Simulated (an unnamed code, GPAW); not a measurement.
# Optical response of a layer of Ba2P (model structure), part 2 of 2

Aim: how much light one layer of Ba2P (model structure) absorbs, and at which energies. The cell was made here by substitution or stacking, whether or not such a phase is known. The cell is first relaxed with the unnamed code.

GPAW 26.7.0; DFT, revPBE, plane-wave PAW (GPAW data sets), scalar-relativistic, RPA, optical limit.

So far: Set-up; Relaxation.

### 3. Ground state

First the ground state: is it a metal or has it a gap?

This step: DFT, revPBE, plane-wave PAW (GPAW data sets), scalar-relativistic, ground state (GPAW 26.7.0).

The cell differs from the one that the last finished run ended in (c 30.186 → 18.999 Å).

gs.py

```python
from ase import Atoms
from ase.dft.bandgap import bandgap
from gpaw import GPAW, PW, FermiDirac

atoms = Atoms(['Ba', 'Ba', 'P'],
              cell=[[4.674018050727, -0.000000000029, 0.000000000000],
                    [2.337009025388, 4.047818369662, 0.000000000000],
                    [0.000000000000, 0.000000000000, 18.998820500000]],
              scaled_positions=[[0.333333333333, 0.333333333333, 0.589468373000],
                                [0.666666666667, 0.666666666667, 0.410531627000],
                                [1.000000000000, 0.000000000000, 0.500000000000]],
              pbc=[True, True, False])
atoms.calc = GPAW(mode=PW(450), xc='revPBE', kpts={'size': (6, 6, 1), 'gamma': True},
                  occupations=FermiDirac(0.05), maxiter=150, txt='gs.txt')
print('energy (eV)', atoms.get_potential_energy())
print('Fermi level (eV)', atoms.calc.get_fermi_level())
print('valence electrons', atoms.calc.get_number_of_electrons())
print('gap (eV)', bandgap(atoms.calc, output=None)[0])
print('direct gap (eV)', bandgap(atoms.calc, direct=True, output=None)[0])
atoms.calc.write('gs.gpw')
```

Started as:

```
$ OMP_NUM_THREADS=1 python gs.py
```

Numbers of over 12 decimals in the logs are rounded to 6 here.

What it wrote:

```text
__  _  _
 | _ |_)|_||  |
 |__||  | ||/\| - 26.7.0

Versions:
  Python: 3.12.14
  ASE:    3.29.0
  Numpy:  2.5.5
  Scipy:  1.18.1
  Libxc:  7.0.0

Input parameters:
  mode=PW(ecut=450.000000),
  kpts=MonkhorstPack(size=(6, 6, 1), gamma=True),
  maxiter=150,
  occupations=Occupations(name='fermi-dirac', width=0.05, fixmagmom=False),
  xc=XC(name='revPBE')

Diagonalizing LCAO Hamiltonian
Converting LCAO to pw mode

        Ba

             P
               Ba

Atoms  # Å, Bohr magnetons
|   | symbol |        x |         y |         z |    initial magnetic moments |
| 0 |     Ba | 2.337009 |  1.349273 | 11.199204 | ( 0.0000,  0.0000,  0.0000) |
| 1 |     Ba | 4.674018 |  2.698546 |  7.799617 | ( 0.0000,  0.0000,  0.0000) |
| 2 |      P | 4.674018 | -0.000000 |  9.499410 | ( 0.0000,  0.0000,  0.0000) |

Unit cell  # Å
| periodic |        x |         y |         z |   lengths |    angles |
|      yes | 4.674018 | -0.000000 |  0.000000 |  4.674018 | 90.000000 |
|      yes | 2.337009 |  4.047818 |  0.000000 |  4.674018 | 90.000000 |
|       no | 0.000000 |  0.000000 | 18.998821 | 18.998821 | 60.000000 |

Number of symmetries: 12
Symmetry operations  # r_c * U_cc + t_c -> r_c
|    | kind |            matrix            |
|  0 |  C2  |  1, 0, 0,  1,-1, 0,  0, 0,-1 |
|  1 |  E   |  1, 0, 0,  0, 1, 0,  0, 0, 1 |
|  2 |  S6  |  1,-1, 0,  1, 0, 0,  0, 0,-1 |
|  3 |  σ   |  1,-1, 0,  0,-1, 0,  0, 0, 1 |
|  4 |  σ   |  0, 1, 0,  1, 0, 0,  0, 0, 1 |
|  5 |  S6  |  0, 1, 0, -1, 1, 0,  0, 0,-1 |
|  6 |  C3  |  0,-1, 0,  1,-1, 0,  0, 0, 1 |
|  7 |  C2  |  0,-1, 0, -1, 0, 0,  0, 0,-1 |
|  8 |  C2  | -1, 1, 0,  0, 1, 0,  0, 0,-1 |
|  9 |  C3  | -1, 1, 0, -1, 0, 0,  0, 0, 1 |
| 10 |  i   | -1, 0, 0,  0,-1, 0,  0, 0,-1 |
| 11 |  σ   | -1, 0, 0, -1, 1, 0,  0, 0, 1 |

BZ-sampling:
  Number of BZ points: 36
  Number of IBZ points: 7

  Monkhorst-Pack size: [6, 6, 1]
  Monkhorst-Pack shift: [0.083333, 0.083333, 0.0]

K-points  # in reciprocal-cell coordinates
|   |                                coordinates |     weight |
| 0 | (  0.00000000,   0.00000000,   0.00000000) | 0.02777778 |
| 1 | (  0.16666667,   0.16666667,   0.00000000) | 0.16666667 |
| 2 | (  0.33333333,  -0.33333333,   0.00000000) | 0.05555556 |
| 3 | (  0.33333333,   0.16666667,   0.00000000) | 0.16666667 |
| 4 | (  0.33333333,   0.33333333,   0.00000000) | 0.16666667 |
| 5 | (  0.50000000,   0.33333333,   0.00000000) | 0.33333333 |
| 6 | (  0.50000000,   0.50000000,   0.00000000) | 0.08333333 |

Plane wave coefficients: 7826
Cutoff: 450.000000 eV

Spin-components: 1 (collinear spins)
Bands:           14
Projectors:      17
Spin-degeneracy: 2
Datatype:        complex128

Parallelization:
  kpt:    1
  domain: 1
  band:   1

Density:
  Valence electrons: 25.0
  Components: 1
  Grid points: [24 24 96]
  Charge: 0.0  # |e|

Potential:
  Grid points: [24 24 96]

species:
  Ba:
    name:    Barium
    id:
    Z:       56.0
    valence: 10
    core:    46
    charge:  0.0  # [|e|]
    compensation charges:
      type: gauss
      rc: 0.37  # [Å]
      lmax: 2
    cutoffs:
      filter: 2.06  # [Å]
      core: 2.33  # [Å]
    projectors
    | kind |    occ | energy [eV] | rcut [Å] |
    |   5s |  2.000 |     -33.650 |    1.164 |
    |   6s |  2.000 |      -3.191 |    1.164 |
    |   5p |  6.000 |     -18.758 |    1.164 |
    |    p |        |       0.000 |    1.164 |
    |    d |        |       0.000 |    1.164 |
    |    d |        |      27.211 |    1.164 |

    Using partial waves for Ba as LCAO basis

  P:
    name:    Phosphorus
    id:
    Z:       15.0
    valence: 5
    core:    10
    charge:  0.0  # [|e|]
    compensation charges:
      type: gauss
      rc: 0.30  # [Å]
      lmax: 2
    cutoffs:
      filter: 1.69  # [Å]
      core: 1.81  # [Å]
    projectors
    | kind |    occ | energy [eV] | rcut [Å] |
    |   3s |  2.000 |     -13.940 |    0.953 |
    |   3p |  3.000 |      -5.481 |    0.953 |
    |    s |        |      13.271 |    0.953 |
    |    p |        |      21.731 |    0.953 |
    |    d |        |       0.000 |    0.953 |

    Using partial waves for P as LCAO basis

Reference energy: -451875.365629  # eV

eigensolver:
  PPCG
  Converge bands: occupied
  niter=2

density mixing:
  MSR1-Mixer
  Pratt-step length: 0.05
  Maximum mixing coefficient: 0.75
  Old densities: 10
  SVD Regularization: 0.005
  Good broyden scale: 1.0
  Trust region scale: 1.0
  Backstep threshold: 4.0
  History deletion threshold: 6.0
  Fourier metric: weight=20.0, sigma=0.015

occupation numbers:
  Fermi-Dirac:
    width: 0.0500  # eV

poisson solver:
  ecut: 3600.000000  # eV

xc functional:
  name: revPBE with 2 nearest neighbor stencil

convergence criteria:
- Maximum [total energy] change in last 3 cyles: 0.0005 eV / valence electron
- Maximum integral of absolute [dens]ity change: 0.0001 electrons / valence electron
- Maximum integral of absolute [eigenst]ate change: 4e-08 eV^2 / valence electron
maximum number of iterations: 150

SCF iterations
|iter     |      energy | eigst |  dens |
|iter:   1||  -11.878833 | -0.21 |       |
|iter:   2||  -11.567177 | -1.49 | -0.94 |
|iter:   3||  -10.660299 | -0.73 | -0.98 |
|iter:   4||  -10.540140 | -1.50 | -1.29 |
|iter:   5||  -10.506564 | -2.13 | -1.58 |
|iter:   6||  -10.515227 | -3.03 | -1.88 |
|iter:   7||  -10.516882c| -3.64 | -2.42 |
|iter:   8||  -10.517219c| -3.85 | -2.83 |
|iter:   9||  -10.517523c| -4.31 | -3.15 |
|iter:  10||  -10.517643c| -4.66 | -3.43 |
|iter:  11||  -10.517702c| -4.96 | -3.61 |
|iter:  12||  -10.517717c| -5.30 | -3.92 |
|iter:  13||  -10.517729c| -5.45 | -3.95 |
|iter:  14||  -10.517727c| -5.68 | -4.30c|
|iter:  15||  -10.517722c| -5.75 | -4.17c|
|iter:  16||  -10.517712c| -5.86 | -4.60c|
|iter:  17||  -10.517695c| -5.82 | -4.75c|
|iter:  18||  -10.517670c| -5.63 | -4.31c|
|iter:  19||  -10.517656c| -5.89 | -4.56c|
|iter:  20||  -10.517646c| -6.19 | -4.60c|
|iter:  21||  -10.517640c| -6.24 | -4.51c|
|iter:  22||  -10.517632c| -6.33 | -4.39c|
|iter:  23||  -10.517632c| -6.72 | -4.78c|
|iter:  24||  -10.517630c| -7.23 | -5.20c|
|iter:  25||  -10.517631c| -7.25 | -5.15c|
|iter:  26||  -10.517630c| -7.43c| -5.18c|

Converged in 26 steps
Energy contributions relative to reference atoms: (reference = -451875.365629)

Energy contributions:
  Kinetic:           8.569220
  Coulomb:          -4.646118
  Zero:             -0.155610
  External:          0.000000
  Xc:              -14.266279
  Entropy:          -0.037686
  Spinorbit:         0.000000
  ----------------------------
  Free energy:     -10.536473
  Extrapolated:    -10.517630

dipole moment: (-18.961974, -10.947701, 0.000007)  # |e|*Ang

Fermi level: 0.737
Eigenvalues  # (at kpt = [0.000, 0.000, 0.000])
| band index |      eig [eV] | occ [0-2] |
|          0 |       -28.159 |     2.000 |
|        ... |               |           |
|          6 |       -13.264 |     2.000 |
|          7 |       -13.264 |     2.000 |
|          8 |        -8.397 |     2.000 |
|          9 |        -2.188 |     2.000 |
|         10 |        -1.122 |     2.000 |
|         11 |        -1.122 |     2.000 |
|         12 |        -0.025 |     2.000 |
|         13 |         0.638 |     1.757 |

No gap
No difference between direct/indirect transitions
vacuum-level: 3.400  # V

--- standard output ---
energy (eV) -10.517630
Fermi level (eV) 0.737278
valence electrons 25.0
gap (eV) 0.0
direct gap (eV) 0.0
```

Read-outs, printed or worked out from the files:

| Quantity | Value |
| --- | --- |
| energy | -10.52 eV |
| Fermi energy | 0.7373 eV |
| electrons | 25 |

There are states at the Fermi level within the smearing, so the occupations stay smeared and the carriers get a Drude term.

### 4. Bands for the response

At the fixed density, many empty bands are solved on the mesh of the response, since the spectrum sums over them.

This step: DFT, revPBE, plane-wave PAW (GPAW data sets), scalar-relativistic, bands at fixed density (GPAW 26.7.0).

nscf.py

```python
from ase.dft.bandgap import bandgap
from gpaw import GPAW, FermiDirac

calc = GPAW('gs.gpw').fixed_density(kpts={'size': (20, 20, 1), 'gamma': True}, nbands=69, convergence={'bands': 63},
                                    occupations=FermiDirac(0.05), txt='nscf.txt')
print('gap (eV)', bandgap(calc, output=None)[0])
print('direct gap (eV)', bandgap(calc, direct=True, output=None)[0])
print('top band over the Fermi level (eV)', min(calc.get_eigenvalues(kpt=k)[62] for k in range(len(calc.get_ibz_k_points()))) - calc.get_fermi_level())
calc.write('full.gpw', mode='all')
```

Started as:

```
$ OMP_NUM_THREADS=1 python nscf.py
```

What it wrote:

```text
Diagonalizing LCAO Hamiltonian
Converting LCAO to pw mode
convergence criteria:
- Maximum integral of absolute [eigenst]ate change: 4e-08 eV^2 / valence electron
maximum number of iterations: 150

SCF iterations
|iter     |      energy | eigst |  dens |
|iter:   1||             | +3.68 |       |
|iter:   2||             | +2.29 |       |
|iter:   3||             | +1.21 |       |
|iter:   4||             | +0.00 |       |
|iter:   5||             | -0.90 |       |
|iter:   6||             | -1.59 |       |
|iter:   7||             | -2.15 |       |
|iter:   8||             | -2.70 |       |
|iter:   9||             | -3.20 |       |
|iter:  10||             | -3.72 |       |
|iter:  11||             | -4.20 |       |
|iter:  12||             | -4.70 |       |
|iter:  13||             | -5.17 |       |
|iter:  14||             | -5.66 |       |
|iter:  15||             | -6.11 |       |
|iter:  16||             | -6.57 |       |
|iter:  17||             | -6.92 |       |
|iter:  18||             | -7.11 |       |
|iter:  19||             | -7.34 |       |
|iter:  20||             | -7.55c|       |
SCF steps: 20
  __  _  _
 | _ |_)|_||  |
 |__||  | ||/\| - 26.7.0

Versions:
  Python: 3.12.14
  ASE:    3.29.0
  Numpy:  2.5.5
  Scipy:  1.18.1
  Libxc:  7.0.0

Input parameters:
  mode=PW(ecut=450.000000),
  convergence={'bands': 63},
  gpts=array([24, 24, 96]),
  kpts=MonkhorstPack(size=(20, 20, 1), gamma=True),
  maxiter=150,
  nbands=69,
  occupations=Occupations(name='fermi-dirac', width=0.05, fixmagmom=False),
  parallel={},
  xc=XC(name='revPBE')

--- standard output ---
gap (eV) 0.0
direct gap (eV) 0.0
top band over the Fermi level (eV) 12.968024
```

### 5. Dielectric function, RPA

Local fields let the induced charge screen the field inside the cell, which as a rule lowers ε, most along directions where the density is uneven.

This step: DFT, revPBE, plane-wave PAW (GPAW data sets), scalar-relativistic, RPA, optical limit (GPAW 26.7.0).

df.py

```python
from gpaw.response.df import DielectricFunction

df = DielectricFunction('full.gpw', frequencies={'type': 'nonlinear', 'domega0': 0.03, 'omega2': 8},
                        ecut=30,
                        eta=0.05,
                        nbands=63,
                        truncation='2D',
                        rate=0.05,
                        txt='df.txt')
for direction in ['x', 'z']:
    df.get_polarizability(xc='RPA', direction=direction, filename=f'df_{direction}.csv')
```

Started as:

```
$ OMP_NUM_THREADS=1 python df.py
```

What it wrote:

```text
Using integrator: PointIntegrator
NonLinearFrequencyDescriptor(from 0.000 to 43.551 eV, 447 points)
Nonperiodic BCs:  [False False  True]
Using integrator: PointIntegrator
NonLinearFrequencyDescriptor(from 0.000 to 43.551 eV, 447 points)
Nonperiodic BCs:  [False False  True]
Using integrator: PointIntegrator

Calculating chi0 body with:
    Ground state adapter containing:
    Number of spins: 1
    Number of kpoints: 400
    Number of irreducible kpoints: 44
    Number of completely occupied states: 12
    Number of partially occupied states: 15

    Linear response parametrization:
    q_c: [0.0, 0.0, 0.0]
    Number of frequency points: 447
    Planewave cutoff: 30.0
    Number of bands: 63
    Number of planewaves: 137
    Broadening (eta): 0.05

Integrating chi0 body.

Symmetries of q_c:
    Direct symmetries (Uq -> q): 12
    Indirect symmetries (TUq -> q): 0
In total 12 allowed symmetries.

44 groups of equivalent kpoints. 89.0% reduction.

Integral kind: spectral function

Calculating chi0 optical extensions with:
    Ground state adapter containing:
    Number of spins: 1
    Number of kpoints: 400
    Number of irreducible kpoints: 44
    Number of completely occupied states: 12
    Number of partially occupied states: 15

    Linear response parametrization:
    Number of frequency points: 447
    Planewave cutoff: 30.0
    Number of bands: 63
    Number of planewaves: 137
    Broadening (eta): 0.05
Integrating chi0 head and wings.

Symmetries of q_c:
    Direct symmetries (Uq -> q): 12
    Indirect symmetries (TUq -> q): 0
In total 12 allowed symmetries.

44 groups of equivalent kpoints. 89.0% reduction.

Integral kind: spectral function wings

Calculating drude chi0 with:
    Number of frequency points:447
    Plasma frequency decay rate: 0.05 eV

    Ground state adapter containing:
    Number of spins: 1
    Number of kpoints: 400
    Number of irreducible kpoints: 44
    Number of completely occupied states: 12
    Number of partially occupied states: 15

Symmetries of q_c:
    Direct symmetries (Uq -> q): 12
    Indirect symmetries (TUq -> q): 0
In total 12 allowed symmetries.

44 groups of equivalent kpoints. 89.0% reduction.

Integral kind: intraband
Plasma frequency:
[[1.44+0.j 0.  +0.j 0.  +0.j]
 [0.  +0.j 1.44+0.j 0.  -0.j]
 [0.  +0.j 0.  -0.j 0.01+0.j]]
```

Some rows of df_x.csv (energy; Re and Im without local fields; Re and Im with them):

```text
0.000000, 1283.923684, 0.000000, 1283.306112, 0.000000
0.366838, -22.761446, 19.457497, -23.323235, 19.382274
0.747880, -5.842893, 3.023825, -6.485345, 3.004032
1.143969, 0.380441, 0.667737, -0.369197, 0.642966
1.556014, 3.437443, 1.061934, 2.480016, 0.950959
1.984998, 4.872976, 3.634899, 3.426106, 2.631069
2.431988, 2.322122, 5.471320, 1.903998, 4.387067
2.898142, 1.489254, 4.841251, 1.632831, 3.134416
3.384719, -0.603410, 3.487348, -0.359828, 3.256533
3.893091, -0.140376, 3.591330, 0.141060, 2.999534
4.424758, -0.415729, 2.238178, -0.343953, 2.167239
4.981356, 0.020288, 2.014403, -0.004094, 1.714605
5.564682, -0.137739, 2.802969, 0.178284, 2.206601
6.176709, -1.182637, 2.878169, -0.219783, 2.806794
6.819608, -1.351303, 1.055635, -1.438200, 1.312489
7.495775, -0.979225, 0.637125, -1.059334, 0.671386
8.207861, -0.653582, 0.581371, -0.691522, 0.552297
8.958808, -0.332358, 0.397359, -0.463802, 0.369119
9.751884, -0.383928, 0.459065, -0.399850, 0.385267
10.590737, -0.310654, 0.340150, -0.311890, 0.348960
11.479449, -0.106612, 0.245242, -0.196260, 0.220387
12.422601, 0.019037, 0.202487, -0.083940, 0.239598
```

The absorbance of the free sheet, E ∥ x has structure finer than the step of the table below, so its rows give means over 0.25 eV, whole bins alone (the curve runs from 0.305 to 12.9 eV). Peaks (eV: height): 2.432: 6.35, 3.179: 8.12, 3.936: 7.12, 5.173: 6.66, 6.229: 10.4.

Sum at mesh points, not converged in k. Table of absorbance of the free sheet, E ∥ x by photon energy; means over each step:

| photon energy (eV) | absorbance of the free sheet, E ∥ x (%) |
| --- | --- |
| 0.50 | 3.15 |
| 0.75 | 1.39 |
| 1.00 | 0.613 |
| 1.25 | 0.553 |
| 1.50 | 0.831 |
| 1.75 | 2.13 |
| 2.00 | 3.50 |
| 2.25 | 4.90 |
| 2.50 | 6.06 |
| 2.75 | 5.44 |
| 3.00 | 6.65 |
| 3.25 | 7.55 |
| 3.50 | 6.27 |
| 3.75 | 5.86 |
| 4.00 | 6.53 |
| 4.25 | 5.91 |
| 4.50 | 5.55 |
| 4.75 | 5.63 |
| 5.00 | 5.52 |
| 5.25 | 5.97 |
| 5.50 | 6.41 |
| 5.75 | 7.12 |
| 6.00 | 7.34 |
| 6.25 | 9.72 |
| 6.50 | 7.76 |
| 6.75 | 5.92 |
| 7.00 | 4.58 |
| 7.25 | 3.61 |
| 7.50 | 3.17 |
| 7.75 | 2.77 |
| 8.00 | 2.36 |
| 8.25 | 2.49 |
| 8.50 | 2.28 |
| 8.75 | 2.12 |
| 9.00 | 2.08 |
| 9.25 | 2.13 |
| 9.50 | 2.45 |
| 9.75 | 2.36 |
| 10.00 | 2.14 |
| 10.25 | 2.23 |
| 10.50 | 2.35 |
| 10.75 | 2.06 |
| 11.00 | 1.90 |
| 11.25 | 1.73 |
| 11.50 | 1.62 |
| 11.75 | 1.74 |
| 12.00 | 1.81 |
| 12.25 | 1.86 |
| 12.50 | 1.88 |
| 12.75 | 2.04 |

The Im polarisability per area has structure finer than the step of the table below, so its rows give means over 0.5 eV, whole bins alone (the curve runs from 0.305 to 12.9 eV). Peaks (eV: height): E ∥ x 2.43: 4.39, 3.18: 4.37, 3.94: 3.06, 6.23: 2.94; E ∥ z 1.42: 0.651, 1.73: 0.605, 2.24: 0.993, 2.43: 0.990, 3.47: 0.869, 4.47: 0.437, 10.17: 0.422.

Sum at mesh points, not converged in k. Table of Im polarisability per area by photon energy; means over each step:

| photon energy (eV) | E ∥ x (Å) | E ∥ z (Å) |
| --- | --- | --- |
| 1.0 | 1.19 | 0.0628 |
| 1.5 | 1.05 | 0.460 |
| 2.0 | 2.84 | 0.533 |
| 2.5 | 3.80 | 0.868 |
| 3.0 | 3.73 | 0.475 |
| 3.5 | 3.05 | 0.640 |
| 4.0 | 2.65 | 0.283 |
| 4.5 | 2.09 | 0.298 |
| 5.0 | 1.92 | 0.171 |
| 5.5 | 1.97 | 0.172 |
| 6.0 | 2.23 | 0.220 |
| 6.5 | 2.09 | 0.199 |
| 7.0 | 1.08 | 0.171 |
| 7.5 | 0.694 | 0.297 |
| 8.0 | 0.504 | 0.344 |
| 8.5 | 0.431 | 0.335 |
| 9.0 | 0.371 | 0.366 |
| 9.5 | 0.404 | 0.290 |
| 10.0 | 0.350 | 0.382 |
| 10.5 | 0.348 | 0.322 |
| 11.0 | 0.273 | 0.315 |
| 11.5 | 0.231 | 0.314 |
| 12.0 | 0.242 | 0.276 |
| 12.5 | 0.243 | 0.234 |

### 6. Summary of results

At this level (revPBE, RPA) the Ba2P sheet is metallic or nearly so and absorbs 4.7 % of green light at normal incidence. The carriers' damping of 0.05 eV is typed, not computed; it shapes the response at the lowest energies. Spin-orbit coupling is left out although heavy atoms are present. The curves end at 13 eV, about where the summed bands run out. GPAW gives the polarisability directly, with the Coulomb interaction cut off across the sheet. GPAW's carrier term has the form −ωp²/(ω + i·rate)², which damps like twice the rate and fails at low energy, so the curves leave the lowest energies out. The sum runs over mesh points 0.08 Å⁻¹ apart with no interpolation, so peaks are partly noise of the mesh, and the Drude plasma energy, a sum over the Fermi surface, isn't converged.

[Machine, clock and banner lines and Python warnings are left out of the logs.]

[Logs are printed without paths, hosts, clocks, repeated set-up lines and the standing remarks that a program may print on its own settings, such as how far it seeks lower states.]

[Hosts, paths, dates, database ids (printed as entryN), source tags and the programs' standing remarks are cut or masked in the printed files.]
